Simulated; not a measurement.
# Li6MgBr8 (Fm-3m): Mg_i (7-fold void), q = 0, part 2 of 2

Aim: the structure, spin and electronic states of Mg_i (7-fold void) in Li6MgBr8 (Fm-3m) with charge 0. The model is a cell of 60 host atoms with 1 Mg put in.

Plane-wave PAW DFT, PBEsol; relaxation and single points of a defect supercell.

So far: Set-up; Relaxation, PBEsol.

## (3) Single point

Level of this step: plane-wave PAW DFT, PBEsol; single point of a neutral defect supercell on the structure relaxed with PBEsol.

Defect states can disperse in a cell of this size, so the energy is taken again at a 2×2×2 shifted mesh, on the relaxed structure. This run also reports how far each state near the gap is spread.

The sampling is now a 2×2×2 shifted mesh.

Input file q0.point/input.yaml:

```yaml
crystal:
  checkpoint: "../q0.relax.run"
  host: checkpoint
basis:
  ecutwfc: 420
  xc_grid: 2
hamiltonian:
  xc: pbesol
kpoints:
  mp_grid: { grid: [2, 2, 2], shift: [0.5, 0.5, 0.5] }
scf:
  occupations: { method: fermi_dirac, width: 0.01 }
  max_iter: 100
output:
  forces: true
  eigenvalues: true
  charged_corrections:
    epsilon: 3.52
    static_epsilon: 11.03
    defect_position: [0.377889, 0.622111, 0.622111]
  eigenstates: { localisation: true }
  populations: true
  band_densities: [{ bands: [v1, v1] }, { bands: [c1, c1] }]
  write_density: true
  write_potential: true
  volumetric_format: npy
checkpoint:
  read: "../q0.relax.run"
  write: "../q0.point.run"
  compress: false
  write_wavefunctions: false
  write_every: 100000
```

Run with:

```console
dft run input.yaml --threads 4 --pin off --max-ram 7536MiB --backend cpu --events-out ev --progress --plain --runs-dir out
```

Numbers of over 12 decimals in the logs are rounded to 6 here.

The log of the run:

```text
[...]
crystal.checkpoint: the structure is that of <dir>, a `relax` run, at its step 15: its result, under pbesol at a charge of 0 e; 61 atoms read, 0 with a starting moment; crystal.structure_sha256 for this input is
[...]
Crystal: 61 atoms, lattice volume = 1276.281 Å³
Basis set: ecut = 420 eV, 24885 PW (Γ), exchange–correlation on 150×150×150 points (8 copies of the dense FFT grid, shifted against one another)
Bands: 234, of which v1, the nominal top of the filled ones, is band 173 counted from 1 (172 counted from 0)
Symmetry: 1 space group operations
[...]
k-points: 4 of 8 (time reversal used)
[...]
Stability of the state it starts from, as read at its close in the unpolarized treatment: not read negative (Ritz values of 1 − χ₀K, real part plus size of imaginary part, from 1.0 to 1.5, by its mixing steps under no symmetry)
[...]
iter 1 solved again at ethr=9.77e-7 eV; its pass at ethr=3.10e-3 eV (dr2=3.38e-3 eV) is discarded
[...]
SCF iter   5: F=-102089.190784 eV  HF=-102089.190784 eV  |F-HF|=8.82e-9  |Δ(HF+E_count)|=   5.16e-7  Δρ=1.67e-6  dr2=4.95e-8  ethr=2.89e-11  ⟨swp⟩=23.8  Hψ=8994  notcnv=0
SCF 1 converged in 5 iterations: F = -102089.190784 eV  dr2 = 4.95e-8
[...]
SCF converged after 5 iterations
Free energy (F): -102089.190784 eV
[...]
Internal energy: -102089.190784 eV  (E = F + TS)
E sigma→0 (E₀):  -102089.190784 eV
Fermi energy:    7.427689 eV
[...]
--- Forces (eV/Å), atoms counted from 1 ---
  atom   1  Li     0.00057273    -0.00059378     0.00085796
  atom   2  Li     0.00131456    -0.00042065     0.00099673
  [... 9 atoms left out ...]
  atom  12  Li    -0.00016478    -0.00179990    -0.00266968
  [... 5 atoms left out ...]
  atom  18  Li     0.00224733     0.00128358    -0.00039277
  [... 11 atoms left out ...]
  atom  30  Br     0.00354719     0.00089582     0.00038576
  [... 2 atoms left out ...]
  atom  33  Br    -0.00406770    -0.00196419    -0.00093026
  [... 2 atoms left out ...]
  atom  36  Br     0.00133388     0.00081784     0.00089024
  [... 9 atoms left out ...]
  atom  46  Br    -0.00136701    -0.01772535    -0.01725009
  [... 5 atoms left out ...]
  atom  52  Br     0.01893271     0.02333826     0.00205463
  [... 7 atoms left out ...]
  atom  60  Br     0.01906014     0.00218400     0.02380194
  atom  61  Mg     0.00001349    -0.00176005    -0.00370387
  max |Σ_I F_I| component: 4.50e-5 eV/Å
--- Band table (eV) ---
[...]
[... further k-points left out ...]
--- Löwdin populations: 61 sites ---
  site symbol       q [e]
     0     Li      2.3956
     1     Li      2.4010
  [... 9 atoms left out ...]
    11     Li      2.4009
  [... 5 atoms left out ...]
    17     Li      2.4010
  [... 11 atoms left out ...]
    29     Br      7.5476
  [... 2 atoms left out ...]
    32     Br      7.5476
  [... 2 atoms left out ...]
    35     Br      7.5474
  [... 9 atoms left out ...]
    45     Br      7.5705
  [... 5 atoms left out ...]
    51     Br      7.5706
  [... 7 atoms left out ...]
    59     Br      7.5706
    60     Mg      9.3880
  spilling = 0.007525 (of n_electrons = 346.000000)
--- Band densities, each state counted as filled ---
  window                                       electrons  max residual (eV)  cut levels
  bands: [v1, v1]                               2.000000             1.8e-9           0
  bands: [c1, c1]                               2.000000             4.5e-4           0
```

The job ended after 99 s (4 threads of Arm Neoverse V1, shared host; peak memory 5 GiB; 6.3 min of CPU time).

Under PBEsol at a 2×2×2 shifted mesh the largest force component on this structure is 0.02 eV/Å.

States next to the filling edge at the first k-point, on the run's own zero (eigenstates.tsv). The participation number counts the atoms that a state is spread over, of 61; bands count from 0.

```
spin  band  energy (eV)  occupation  participation  largest share on  share
both   167        2.406        2.00           29.1              Br43   0.07
both   168        2.407        2.00           29.2              Br58   0.06
both   169        2.430        2.00           30.8              Br55   0.04
both   170        2.502        2.00           35.1              Br43   0.04
both   171        2.502        2.00           35.1              Br53   0.04
both   172        6.786        2.00            6.3              Mg61   0.37
both   173        8.058        0.00           42.2              Mg61   0.09
both   174        8.244        0.00           58.1              Mg61   0.03
both   175        8.391        0.00           15.1              Mg27   0.16
both   176        8.392        0.00           15.2              Mg26   0.18
both   177        8.470        0.00           38.2              Mg25   0.10
```

Under PBEsol at the first k-point of a 2×2×2 shifted mesh, the highest filled state is spread over 6 of 61 atoms, and the lowest empty one, 1.27 eV above it, is spread over 42 of 61 atoms.

Valence electrons by atom (Löwdin), nearest atoms first, with the excess over far atoms of the same element, which can also hold differences between inequivalent host sites (the log counts sites from 0):

```
atom  distance from the centre (Å)  electrons  excess
Mg61                          2.25      9.388   0.806
Br46                          2.39      7.571   0.014
Br52                          2.42      7.571   0.014
Br60                          2.42      7.571   0.014
Br30                          2.43      7.548  -0.009
Li12                          2.45      2.401   0.004
 Li2                          2.48      2.401   0.004
Li18                          2.48      2.401   0.004
```

Smooth density of the highest filled band in the ac plane at fractional y = 0.622, through the centre.

Ten steps, logarithmic in the rise over the least value, from '_' (0.00 × 1e-2 Å⁻³) to '@' (3.41 × 1e-2 Å⁻³), each cell a mean:
```
............__________..--========--::____________..........
..........____________::--====++==--::..__________..........
..........____________::--========--::..__________..........
......________________..::::----::::..________________......
____________________________________________________________
__________________________..::::..__________________________
..__________________________....____________________________
__________________..::::--------------::..__________________
..........________..--==++****##****++==::..________........
::------::..______::==**##%%%%%%%%##**++--________..::----::
--======--..__......==##%%@@@@@@@@%%##**--__....__::========
====++++==::..::::..++##%%@@@@@@@@@@%%**--..::::__--==++====
====++====..__::....++##%%@@@@@@@@@@##**--__::..__--========
----==----..______..==**##%%@@@@%%%%##++--________::--==----
..::::::..________..--++**##########**==::________..::::::::
__________________..::--====++++++====--::__________________
____________________....................____________________
__________________________..::::::__________________________
____________________________......__________________________
......__________________....::::......__________________....
..........____________..::--======--::..____________........
..........____________::--==++++====::..__________..........
............__________..--========--::..__________..........
............____..____..----======--::____..______..........
```
Columns run along a (10.8 Å), rows up along c (10.8 Å).

Smooth density of the lowest empty band in the ac plane at fractional y = 0.622, through the centre.

Ten steps, logarithmic in the rise over the least value, from '_' (0.25 × 1e-3 Å⁻³) to '@' (7.69 × 1e-3 Å⁻³), each cell a mean:
```
++++++++++++--::::==++********++******++==--::::==++++++++++
++++******++++====++****############****++======++********++
++++********++++++++****##############****++++++**********++
++++********++++++++**********************++++++********++++
--==++****++++====++****++++++++++++****++====++++****++++--
__--==++++++==----++++**++==----==++++**++==----++++++++--..
::--==++++++==--==++******++++++++********++======++++++==::
==++++******++++++**##############%%%%####**++++++****++++==
++************++**####%%%%%%%%@@@@@@%%%%####**++**********++
****######**++++**##%%%%@@@@@@@@@@@@@@%%##**++++****####****
++**######**++==++**%%%%@@@@@@@@@@@@@@%%##**====++**####**++
==**######**==--==**##%%@@@@@@@@@@@@@@%%##++----++**####**++
++**######**==--==**##%%@@@@@@@@@@@@@@%%##++====++**####**++
****######**++++++##%%%%@@@@@@@@@@@@@@%%##**++++++**####****
******##****++++**##%%%%%%%%@@@@@@%%%%%%##****++************
++++********++++**######%%%%######%%%%####****++********++++
--==++++++++++==++****####**********##****++====++++++++==--
__::==++++++==--==++****++==----==++++**++==----==++++++--..
::--++++++++======++++**++========++++++++==--==++++++++==::
==++++******++++++++**********************++++++********++==
++++**********++++++****##############****++++++**********++
++++********++++++++****##############****++++++**********++
++++++**++++==----==++**********####****++==--==++++****++++
++++++++++==::__..--++++**++++++++****++==::__..==++++++++++
```
Columns run along a (10.8 Å), rows up along c (10.8 Å).

Valence density in the ac plane at fractional y = 0.622, through the centre. It is the smooth field of the valence electrons, not physical close to the nuclei.

Ten even steps from '0' (0.02 e/Å³) to '9' (0.25 e/Å³), each cell a mean:
```
321013687421247753123687420012
110001343210124431111343200001
000000111100012221000111000000
210000121100123321000121100012
642112344211246752112344211135
963113566321258863113576321258
863112465311235642112465311257
431001232100012221001232100124
210000111000001110000111100012
221001222100012211000122100012
642123665211123432101355421235
864235897421235542112588632358
753224786311234542112477532247
431112343100122321001233211123
210000111000011110000111100012
321000121100011210000121100012
642111344210134532111344211135
974212566321258973113566321258
863112455311258974112455311247
431001232100135542101232100123
100000111000012221000111000001
100001222100122321001222100001
210012565321235642112465310012
321013798532358863224798521123
```
Columns run along a (10.8 Å), rows up along c (10.8 Å).

## (4) What came out

- charge: 0
- total moment: none, the run has no spin polarisation
- energy gained in the first finished relaxation of this state as set up: 4.41 eV, from the start as set up
- largest displacement from the places given at the start: 2.25 Å
- neighbours of Mg61: Br 2.86, Br 2.86, Br 2.86, Br 2.86, Br 2.86, Br 2.86 Å
- highest filled state at the first k-point: spread over 6 of 61 atoms
- lowest empty state at the first k-point: 1.27 eV above it, spread over 42 of 61 atoms

In words: At charge 0 the cell relaxes by 4.41 eV from its start (a figure that depends in part on that start) in its first finished relaxation; after the last one (PBEsol) atoms stand up to 2.25 Å from the places given at the start; at the first k-point the highest filled state is spread over 6 of 61 atoms and the lowest empty one lies 1.27 eV above it. place-levels (PBEsol) holds charge 0 at 0 μB, and puts (+1/0) at 4.00 eV and (0/−1) at 5.19 eV (with band filling) above the valence top, with a gap of 4.68 eV. The energy fell by 4.406 eV from the randomly displaced start; against the sites as typed, Mg61 ends farthest off, by 2.25 Å, once the mean shift is taken out. Mg61 ends 2.25 Å from where it was put, so the defect's name tells the start alone. Keep in mind: PBEsol makes the gap too small and tends to spread out bound carriers.

[Logs are printed without paths, hosts, clocks, repeated set-up lines and the standing remarks that a program may print on its own settings, such as how far it seeks lower states.]

[Hosts, paths, dates, database ids (printed as entryN), source tags and the programs' standing remarks are cut or masked in the printed files.]

[A defect's name tells the site on which it was built; relaxed atoms can leave that site.]

[For some hosts the program warned that the k-mesh of the response run may be too coarse for force constants and the static dielectric constant; such warnings are not shown here.]
